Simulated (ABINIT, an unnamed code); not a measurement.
## TaS2 (P6_3/mmc): zone-centre phonons

Which modes does TaS2 (P6_3/mmc) have at the zone centre?

Main program and level: ABINIT 10.8.3; DFT LDA, scalar-relativistic, plane waves, PseudoDojo norm-conserving pseudopotentials.

Most raw output is cut from this account.

### 1. Starting point

The structure is hexagonal, space group P6_3/mmc (No. 194). The conventional cell has a = 3.268 Å, b = 3.268 Å, c = 11.490 Å, α = 90.00°, β = 90.00°, γ = 120.00°. Ta has 6 S at 2.44 Å nearest. Nearest to S lie 3 Ta at 2.44 Å. Farther neighbours and most contacts between anions are not listed.

Coordinates:

```xyz
6
Lattice="3.2679 0.0000 0.0000 -1.6339 2.8301 0.0000 0.0000 0.0000 11.4905" Properties=species:S:1:pos:R:3 pbc="T T T"
Ta    0.0000    0.0000    2.8726
Ta    0.0000    0.0000    8.6179
S     0.0000    1.8867    1.3255
S     1.6339    0.9434    7.0707
S     0.0000    1.8867    4.4198
S     1.6339    0.9434   10.1650
```

### 2. Relaxing the cell and atoms

The harmonic expansion needs vanishing forces, and a free crystal bears no stress, so cell and atoms are brought to rest. Stress is more sensitive to the basis than forces are: the last 3 Ha under the cutoff are smoothed with ecutsm, and the cutoff is raised above that of the later runs.

The starting cell comes from a relaxation made beforehand in the unnamed code (LDA, PseudoDojo NC).

Contents of relax.abi:

```
# relaxation
ionmov 2
optcell 2
dilatmx 1.08
ntime 40
tolmxf 1.0d-05
tolvrs 1.0d-14
prtwf 0
prtden 0
chksymtnons 0

# basis, mesh and filling
ecut 32.0
ecutsm 3.0
ngkpt 9 9 2
nshiftk 1
shiftk 0.0 0.0 0.0
istwfk *1
occopt 7
tsmear 0.01
nband 35
nstep 100
diemac 1000000.0
prtebands 0
prtgsr 0
useylm 1

# cell and atoms
acell 6.175433791 6.175433791 21.71387693
rprim 
    1.0 0.0 0.0
    -0.5 0.8660254038 0.0
    0.0 0.0 1.0
ntypat 2
znucl 73 16
natom 6
typat 1 1 2 2 2 2
xred 
    0.0 0.0 0.25
    0.0 0.0 0.75
    1/3 2/3 0.1153539933
    2/3 1/3 0.6153539933
    1/3 2/3 0.3846460067
    2/3 1/3 0.8846460067
pp_dirpath "./pseudo"
pseudos "Ta.upf, S.upf"
```

On the command line:

```
$ OMP_NUM_THREADS=1 mpirun -n 4 abinit relax.abi > relax.log
```

Wall time 14 min (4 MPI ranks of Arm Neoverse V2, shared host); 55 min of CPU time.

Relaxation path:

```
step  energy less that of the first step (eV)  largest force (eV/Å)  volume (Å³)
   1                                   0.0000                0.0011       106.27
   2                                   0.0000                0.0089       106.32
   3                                  -0.0001                0.0181       106.40
   4                                  -0.0001                0.0204       106.44
   5                                  -0.0002                0.0205       106.60
   6                                  -0.0002                0.0127       106.72
   7                                  -0.0003                0.0013       106.77
   8                                  -0.0003                0.0034       106.76
   9                                  -0.0003                0.0038       106.74
  10                                  -0.0003                0.0022       106.73
  11                                  -0.0003                0.0005       106.73
  12                                  -0.0003                0.0000       106.74
```

```
conventional cell, symmetrised  before   after  change
                         a (Å)   3.268   3.269  +0.0 %
                         b (Å)   3.268   3.269  +0.0 %
                         c (Å)  11.490  11.535  +0.4 %
              volume (Å³/atom)   17.71   17.79  +0.4 %
```

Final coordinates:

```xyz
6
Lattice="3.2688 0.0000 0.0000 -1.6344 2.8308 0.0000 0.0000 0.0000 11.5350" Properties=species:S:1:pos:R:3 pbc="T T T"
Ta    0.0000    0.0000    2.8838
Ta    0.0000    0.0000    8.6513
S     0.0000    1.8872    1.3363
S     1.6344    0.9436    7.1038
S     0.0000    1.8872    4.4312
S     1.6344    0.9436   10.1987
```

This step gave:

* volume per atom: 17.79 Å³
* pressure: 7.90e-4 GPa
* gap on the k-mesh: 0 eV

The volume changes by +0.4 % from the cell with which this run began.

### 3. Ground state

The response is built on these wavefunctions, so the potential is converged far more tightly than an energy would need. Occupations are smeared.

Contents of gs.abi:

```
# ground state
tolvrs 1.0d-16
prtden 1
prtwf 1

# basis, mesh and filling
ecut 25.0
ngkpt 9 9 2
nshiftk 1
shiftk 0.0 0.0 0.0
istwfk *1
occopt 7
tsmear 0.01
nband 35
nstep 100
diemac 1000000.0
prtebands 0
prtgsr 0
useylm 1

# cell and atoms
acell 6.177076607 6.177076607 21.7980683
rprim 
    1.0 0.0 0.0
    -0.5 0.8660254038 0.0
    0.0 0.0 1.0
ntypat 2
znucl 73 16
natom 6
typat 1 1 2 2 2 2
xred 
    0.0 0.0 0.25
    0.0 0.0 0.75
    1/3 2/3 0.1158474573
    2/3 1/3 0.6158474573
    1/3 2/3 0.3841525427
    2/3 1/3 0.8841525427
pp_dirpath "./pseudo"
pseudos "Ta.upf, S.upf"
```

On the command line:

```
$ OMP_NUM_THREADS=1 mpirun -n 4 abinit gs.abi > gs.log
```

Wall time 53 s (4 MPI ranks); 3.6 min of CPU time.

Numbers from this step:

* pressure: -0.2039 GPa

The cell stands at -0.20 GPa: the relaxation ran with a smoothed and higher cutoff, and the difference is a stress of the finite basis.

### 4. Zone-centre response

At q = 0 one unit cell holds all displacements. The response is solved for single atoms along the cell's directions, and symmetry skips those that follow from others. The crystal is treated as a metal, which screens a static field, so no field response is asked.

Contents of dfpt_gamma.abi:

```

# common to the responses
getwfk_filepath "gso_WFK"
kptopt 2
nqpt 1
qpt 0.0 0.0 0.0
asr 0
chneut 0

# displacements
rfphon 1
rfatpol 1 6
rfdir 1 1 1
tolvrs 1.0d-10
prtwf 0

# basis, mesh and filling
ecut 25.0
ngkpt 9 9 2
nshiftk 1
shiftk 0.0 0.0 0.0
istwfk *1
occopt 7
tsmear 0.01
nband 35
nstep 100
diemac 1000000.0
prtebands 0
prtgsr 0
useylm 1

# cell and atoms
acell 6.177076607 6.177076607 21.7980683
rprim 
    1.0 0.0 0.0
    -0.5 0.8660254038 0.0
    0.0 0.0 1.0
ntypat 2
znucl 73 16
natom 6
typat 1 1 2 2 2 2
xred 
    0.0 0.0 0.25
    0.0 0.0 0.75
    1/3 2/3 0.1158474573
    2/3 1/3 0.6158474573
    1/3 2/3 0.3841525427
    2/3 1/3 0.8841525427
pp_dirpath "./pseudo"
pseudos "Ta.upf, S.upf"
```

On the command line:

```
$ OMP_NUM_THREADS=1 mpirun -n 4 abinit dfpt_gamma.abi > dfpt_gamma.log
```

It took 7.9 min on 4 MPI ranks; 32 min of CPU time.

Read from the output:

- largest acoustic frequency at the zone centre before the sum rule: 4.46 cm⁻¹
- highest optical zone-centre mode (no LO-TO term): 397.4 cm⁻¹
- lowest optical zone-centre mode: 31.82 cm⁻¹

The acoustic modes at Γ come out as far as 4.5 cm⁻¹ from zero, where they should vanish, a small numerical error.

### 5. Zone-centre analysis

anaddb reads the merged derivatives and imposes the acoustic sum rule.

Contents of anaddb.abi:

```
ddb_filepath "gamma_DDB"
output_file "anaddb.abo"
outdata_prefix "anaddb"
asr 1
chneut 1
enunit 2
eivec 1
nph1l 1
qph1l 0.0 0.0 0.0 1.0
```

Contents of mrgddb.in:

```
gamma_DDB
merged
2
dfpt_gammao_DDB
gso_DDB
```

On the command line:

```
$ mrgddb < mrgddb.in > mrgddb.log
$ OMP_NUM_THREADS=1 anaddb anaddb.abi > anaddb.log
```

Wall time 0.5 s (1 thread).

Read from the output:

- lowest optical zone-centre mode: 31.96 cm⁻¹

No LO-TO term; unit eigenvectors of the mass-weighted matrix, from anaddb's displacements. The modes at Γ (shares of kinetic energy by element, %):

```
mode  frequency (cm⁻¹)  Ta %  S %
   1               0.0    74   26
   2               0.0    74   26
   3               0.0    74   26
   4              32.0    75   25
   5              32.0    75   25
   6              50.9    77   23
   7             231.7     0  100
   8             231.7     0  100
   9             233.6     0  100
  10             233.6     0  100
  11             297.8    25   75
  12             297.8    25   75
  13             301.1    26   74
  14             301.1    26   74
  15             350.6    26   74
  16             385.7    23   77
  17             387.2     0  100
  18             397.4     0  100
```

Displacements in mode 4 (32.0 cm⁻¹), the largest set to 1:
```
Ta1  0.00 -1.00  0.00
Ta2  0.00  1.00  0.00
S3   0.00 -0.97  0.00
S4   0.00  0.97  0.00
S5   0.00 -0.97  0.00
S6   0.00  0.97  0.00
```

Displacements in mode 15 (350.6 cm⁻¹), the largest set to 1:
```
Ta1  0.00  0.00  0.35
Ta2  0.00  0.00  0.35
S3   0.00  0.00 -1.00
S4   0.00  0.00 -1.00
S5   0.00  0.00 -1.00
S6   0.00  0.00 -1.00
```

The rule moves no optical mode by more than 0.3 cm⁻¹.

### 6. Sum rules set otherwise (asr 0)

Without the rule the raw error of the acoustic modes shows.

anaddb.abi, as its differences from that of step 5:

```diff
@@ -3,4 +3,4 @@
 outdata_prefix "anaddb"
-asr 1
-chneut 1
+asr 0
+chneut 0
 enunit 2
```

mrgddb.in is that of step 5.

Elapsed: 0.49 s, on 1 thread.

Read from the output:

```
lowest optical zone-centre mode : 31.82 cm⁻¹
```

Zone-centre frequencies as printed; negative means imaginary. Modes:

```
mode  frequency (cm⁻¹)
   1                -3
   2                -3
   3              4.46
   4             31.82
   5             31.82
   6             51.15
   7             231.7
   8             231.7
   9             233.6
  10             233.6
  11             297.8
  12             297.8
  13               301
  14               301
  15             350.6
  16             385.7
  17             387.2
  18             397.4
```

### 7. Outcome

```
space group after relaxation                                           : P6_3/mmc
volume per atom                                                        : 17.8 Å³
highest optical zone-centre mode (no LO-TO term)                       : 397.4 cm⁻¹
lowest optical zone-centre mode                                        : 32.0 cm⁻¹
imaginary optical modes at the zone centre (no q mesh in this session) : none
```

What this shows: At the LDA level the optical modes of TaS2 (P6_3/mmc) at the zone centre run from 32 to 397 cm⁻¹. These are harmonic frequencies at zero temperature: anharmonic shifts and linewidths and thermal expansion are left out. Spin-orbit coupling is left out, which can matter for the heavy elements here. In a metal the frequencies hang on the k mesh and the smearing, most of all near Kohn anomalies.

[Host names and launcher messages were left out of these logs when they were recorded.]

[Logs are printed without paths, hosts, clocks, repeated set-up lines and the standing remarks that a program may print on its own settings, such as how far it seeks lower states.]

[Hosts, paths, dates, database ids (printed as entryN), source tags and the programs' standing remarks are cut or masked in the printed files.]
